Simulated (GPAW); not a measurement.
MgO2 (R-3m), treated twice.

```xyz
3
Lattice="1.6048 0.9265 3.4940 -1.6048 0.9265 3.4940 0.0000 -1.8530 3.4940" Properties=species:S:1:pos:R:3 pbc="T T T"
Mg    0.0000    0.0000    0.0000
O     0.0000    0.0000    4.4945
O     0.0000    0.0000    5.9874
```

The cell and positions are those that the Materials Project relaxed with its own functionals (PBE, PBE+U or r2SCAN), kept fixed.

The first (GPAW, G0W0 on LDA, PAW, 4×4×4 mesh, 93 bands, screening to 120 eV, Godby-Needs plasmon pole) moved the gap on the mesh from 2.20 eV to 5.24 eV.

Question: What gap does the second give (GPAW, G0W0 on LDA, PAW, 4×4×4 mesh, 93 bands, screening to 120 eV, full frequency, Hilbert transform)?

5.13 eV, that is −0.10 eV from the first. The treatment of frequency matters here.

These stock PAW sets were not made for GW.

In the G0W0 run levels were corrected at 2 k points alone, so a gap called «on the mesh» is the least over those, and an edge elsewhere would be missed.

Wall times in the study that this comes from, which may hold more runs than are used here (GPAW, LDA, MgO2, 3 atoms, cutoff 600 eV), all on 4 MPI ranks of Arm Neoverse V2, shared host:

| run | k-mesh | bands | screening cutoff | frequencies | wall time |
| --- | --- | --- | --- | --- | --- |
| SCF | 8×8×8 | – | – | – | 9.2 s |
| states at fixed density | 4×4×4 | 210 | – | – | 9.5 s |
| G0W0 | 4×4×4 | 93 | 120 eV | plasmon pole | 32 s |
| G0W0 | 4×4×4 | 93 | 120 eV | full frequency | 48 s |

Each time is that of one step. Some steps read the files of earlier runs, which need not all be listed here.

[Paths, hosts, dates, memory and timing lines, banners, echoed tables and standing remarks are left out of the program output.]

[Logs are printed without paths, hosts, clocks, repeated set-up lines and the standing remarks that a program may print on its own settings, such as how far it seeks lower states.]

[Runs of the session that timed out or met a known fault of the program may be left out.]

[Hosts, paths, dates, database ids (printed as entryN), source tags and the programs' standing remarks are cut or masked in the printed files.]
